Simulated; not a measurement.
# Screening in SnS2 (P6_3mc), part 2 of 2

Wanted: ε∞ of SnS2 (P6_3mc) from perturbation theory, a sum over states and the RPA step of G0W0, with cost.

Linear response on LDA, plane waves, PAW. Known limits of the many-body steps: not at the basis limit; no spin-orbit coupling.

So far. Step 2 (Response to a homogeneous field): One over ε∞ averages 0.14, under the quarter of exact exchange in PBE0, which by this rule of thumb may open the gap too far. Step 3 (Independent-particle spectrum): The sum gives ε∞ = 9.08 and 7.82 without local fields.

## Step 3: Independent-particle spectrum (continued)

Level of this step: independent-particle optics on LDA, plane waves, PAW; PAW set soft_1.

Independent particles, no local fields, Gaussian width 0.2 eV. The loss function by photon energy; read off at these points:

| photon energy (eV) | xx=yy | zz |
| --- | --- | --- |
| 1.0 | 0 | 0 |
| 2.0 | 0.00826 | 0.0258 |
| 3.0 | 0.0244 | 0.0616 |
| 4.0 | 0.0406 | 0.0520 |
| 5.0 | 0.0623 | 0.0529 |
| 6.0 | 0.103 | 0.0587 |
| 7.0 | 0.117 | 0.0816 |
| 8.0 | 0.311 | 0.155 |
| 9.0 | 0.219 | 0.221 |
| 10.0 | 0.207 | 0.194 |
| 11.0 | 0.299 | 0.265 |
| 12.0 | 0.434 | 0.381 |
| 13.0 | 0.595 | 0.469 |
| 14.0 | 0.680 | 0.717 |
| 15.0 | 1.03 | 1.11 |
| 16.0 | 2.00 | 2.24 |
| 17.0 | 3.42 | 2.88 |
| 18.0 | 4.08 | 3.50 |
| 18.2 | 3.91 | 3.62 |
| 19.0 | 2.79 | 3.08 |
| 20.0 | 1.22 | 1.55 |
| 21.0 | 0.732 | 0.682 |
| 22.0 | 0.318 | 0.356 |
| 23.0 | 0.28 | 0.267 |
| 24.0 | 0.126 | 0.167 |
| 25.0 | 0.144 | 0.199 |

Independent particles, no local fields, Gaussian width 0.2 eV. ε₁ against photon energy:

| photon energy (eV) | xx=yy | zz |
| --- | --- | --- |
| 0 | 9.06 | 7.80 |
| 1 | 9.57 | 8.29 |
| 2 | 12.0 | 10.7 |
| 3 | 12.6 | 6.80 |
| 4 | 10.4 | 8.58 |
| 5 | 2.95 | 9.20 |
| 6 | -2.29 | 5.92 |
| 7 | -4.01 | -5.04 |
| 8 | -1.11 | -3.22 |
| 9 | -1.65 | -0.821 |
| 10 | -2.39 | -2.48 |
| 11 | -1.67 | -1.87 |
| 12 | -1.15 | -1.31 |
| 13 | -0.812 | -1.05 |
| 14 | -0.733 | -0.692 |
| 15 | -0.484 | -0.451 |
| 16 | -0.235 | -0.172 |
| 17 | -0.0365 | -0.0131 |
| 18 | 0.0675 | 0.0459 |
| 19 | 0.179 | 0.154 |
| 20 | 0.304 | 0.269 |
| 21 | 0.377 | 0.382 |
| 22 | 0.480 | 0.478 |
| 23 | 0.559 | 0.569 |
| 24 | 0.635 | 0.657 |
| 25 | 0.772 | 0.817 |

## Step 4: RPA screening from the G0W0 run

Now the one-shot GW correction: screening in the RPA, then the self-energy of the levels asked for. This step takes PAW set soft_1 files.

This step: G0W0 on LDA, plane waves, PAW; PAW set soft_1.

input.yaml

```yaml
crystal:
  lattice:
    - [3.6758468805, 0.0, 0.0]
    - [-1.8379234402, 3.1833767789, 0.0]
    - [0.0, 0.0, 12.33894862]
  atoms:
    - { symbol: Sn, position: [0.33333333, 0.66666667, 0.62501007] }
    - { symbol: Sn, position: [0.66666667, 0.33333333, 0.12501007] }
    - { symbol: S, position: [0.66666667, 0.33333333, 0.74340412] }
    - { symbol: S, position: [0.33333333, 0.66666667, 0.24340412] }
    - { symbol: S, position: [0.0, 0.0, 0.00658781] }
    - { symbol: S, position: [0.0, 0.0, 0.50658781] }
kpoints:
  mp_grid: { grid: [6, 6, 2] }
hamiltonian:
  xc: lda
  pseudopotentials: { kind: paw, paw: { folder: soft_1 }, xc_functional: pbe }
scf:
  occupations: { method: fixed }
gw:
  n_empty_bands: 1069
  ecut_chi: 220.0
  qp_bands: [v2, c2]
  qp_kpoints: band_edges
  screening: { model: contour_deformation }
```

Run with:

```sh
dft run input.yaml --threads 4 --pin off --max-ram 138240MiB --backend cuda --events-out ev --progress --plain --runs-dir out --devices 1 --max-vram 26GiB
```

Numbers of over 12 decimals in the logs are rounded to 6 here.

Output:

```text
GPUs: using 1 of 1 available (devices: 1).
[...]
GPU FFT provider: cuFFT
GPU libraries: cuBLAS 13.8.2, cuFFT 12.4.0, cuSOLVER 12.3.4
Crystal: 6 atoms, lattice volume = 144.386 Å³
Basis set: ecut = 420 eV, 2837 PW (Γ)
Bands: 32, of which v1, the nominal top of the filled ones, is band 26 counted from 1 (25 counted from 0)
Symmetry: 12 space group operations
[...]
k-points: 14 of 72
[...]
1    28      7.7707   -12.1779    -3.7386   -16.2544  0.7664     8.1102     8.1086  root
[...]
12    25      4.6840   -17.5584     2.0888   -14.8396  0.7162     4.0398     4.0541  root
    12    26      5.0821   -18.1017     1.9380   -15.5176  0.7234     4.4248     4.4361  root
    12    27      8.0030   -11.3323    -4.0137   -15.7305  0.7473     8.3904     8.3875  root
    12    28      8.0030   -11.3323    -4.0137   -15.7305  0.7473     8.3904     8.3875  root
[key lines of the parts left out:]
SCF converged after 9 iterations
Free energy (F): -15239.621466 eV
Fermi energy:    5.398143 eV
```

Wall time 76 s (1 × NVIDIA H100 80GB HBM3 (shared by 3 runs) with 4 threads of AMD EPYC 7R13 (Zen 3), shared host); peak memory 4.2 GiB.

Numbers from this step:

```
bands summed                                 : 1095
RPA ε∞ on this mesh (eigenvalues)            : 5.082, 8.583, 8.583
plane waves in the screening matrix          : 1091
G0W0 gap on the mesh                         : 2.169 eV
k of the valence top                         : 0, 0.1667, 0
k of the conduction bottom                   : 0, -0.5, 0
starting gap on the mesh                     : 1.229 eV
least direct G0W0 gap on the computed points : 2.386 eV
```

The gap on the mesh goes from 1.23 eV to 2.17 eV, a correction of +0.94 eV. Between the two edge states, bare exchange in place of the xc potential would open the gap by 6.00 eV, and correlation takes back 5.07 eV.

Mean over the mesh in bins of 0.25 1/Å. Table of static inverse dielectric function, diagonal by length of q+G:

| length of q+G (Å⁻¹) | static inverse dielectric function, diagonal |
| --- | --- |
| 0.31 | 0.174 |
| 0.55 | 0.215 |
| 0.79 | 0.272 |
| 1.00 | 0.334 |
| 1.25 | 0.414 |
| 1.51 | 0.496 |
| 1.76 | 0.568 |
| 2.01 | 0.629 |
| 2.26 | 0.684 |
| 2.51 | 0.730 |
| 2.75 | 0.767 |
| 2.99 | 0.800 |
| 3.24 | 0.829 |
| 3.49 | 0.855 |
| 3.75 | 0.879 |
| 4.01 | 0.900 |
| 4.25 | 0.917 |
| 4.50 | 0.931 |
| 4.75 | 0.943 |
| 5.00 | 0.953 |
| 5.24 | 0.961 |
| 5.50 | 0.967 |
| 5.75 | 0.973 |
| 6.01 | 0.977 |
| 6.26 | 0.981 |
| 6.50 | 0.984 |
| 6.75 | 0.987 |
| 7.00 | 0.989 |
| 7.25 | 0.991 |
| 7.49 | 0.993 |

## Step 5: The values together

Times are wall times on 1 × NVIDIA H100 80GB HBM3 (shared by 3 runs) with 4 threads of AMD EPYC 7R13 (Zen 3), shared host, good to a factor of about two.

| method | mesh | ε∞, low | middle | high | mean | time |
| --- | --- | --- | --- | --- | --- | --- |
| perturbation theory (local fields and xc kernel) | 6×6×2 (response on 576 points) | 5.18 | 8.40 | 8.40 | 7.33 | 43 s |
| sum over states (no local fields) | 12×12×2 | 7.82 | 9.08 | 9.08 | 8.66 | 32 s |
| RPA with local fields, on the GW mesh | 6×6×2 | 5.08 | 8.58 | 8.58 | 7.42 | 76 s |

## Step 6: What came out

| Quantity | Value |
| --- | --- |
| perturbation theory (local fields and xc kernel) | 5.18, 8.40, 8.40 |
| sum over states (no local fields) | 7.82, 9.08, 9.08 |
| RPA with local fields, on the GW mesh | 5.08, 8.58, 8.58 |

In words: Mean Born effective charge: Sn1 3.77, S3 -1.89, S5 -1.88 e. The most distinct maxima of the ε₂ (xx=yy) lie at 4.0 and 5.0 eV, the highest at 4 eV. The loss function (xx=yy) has its highest peak at 17.9 eV. The sum without local fields gives 8.66 in the mean against 7.33 by perturbation theory; local fields lower ε∞ and the xc kernel gives part of it back, though the sum also carries the error of its own mesh. The RPA values on the 6×6×2 mesh average 1.01 times those of perturbation theory (means 7.42 and 7.33, which can hide unlike anisotropies). Without the xc kernel RPA should lie a little lower; it lies higher here. Perturbation theory sums its response on a denser mesh of its own, so the coarser sum of the GW run is the likely cause. LDA usually puts the gap too low, which tends to raise ε∞. Ions are clamped, so the lattice part of the static constant is not in these numbers.

[Paths, hosts, dates, memory and timing lines, banners, echoed tables and standing remarks are left out of the program output.]

[Logs are printed without paths, hosts, clocks, repeated set-up lines and the standing remarks that a program may print on its own settings, such as how far it seeks lower states.]

[Runs of the session that timed out or met a known fault of the program may be left out.]

[Cells called generated may have been cut or substituted from an entry of the Crystallography Open Database or the Materials Project.]

[Hosts, paths, dates, database ids (printed as entryN), source tags and the programs' standing remarks are cut or masked in the printed files.]
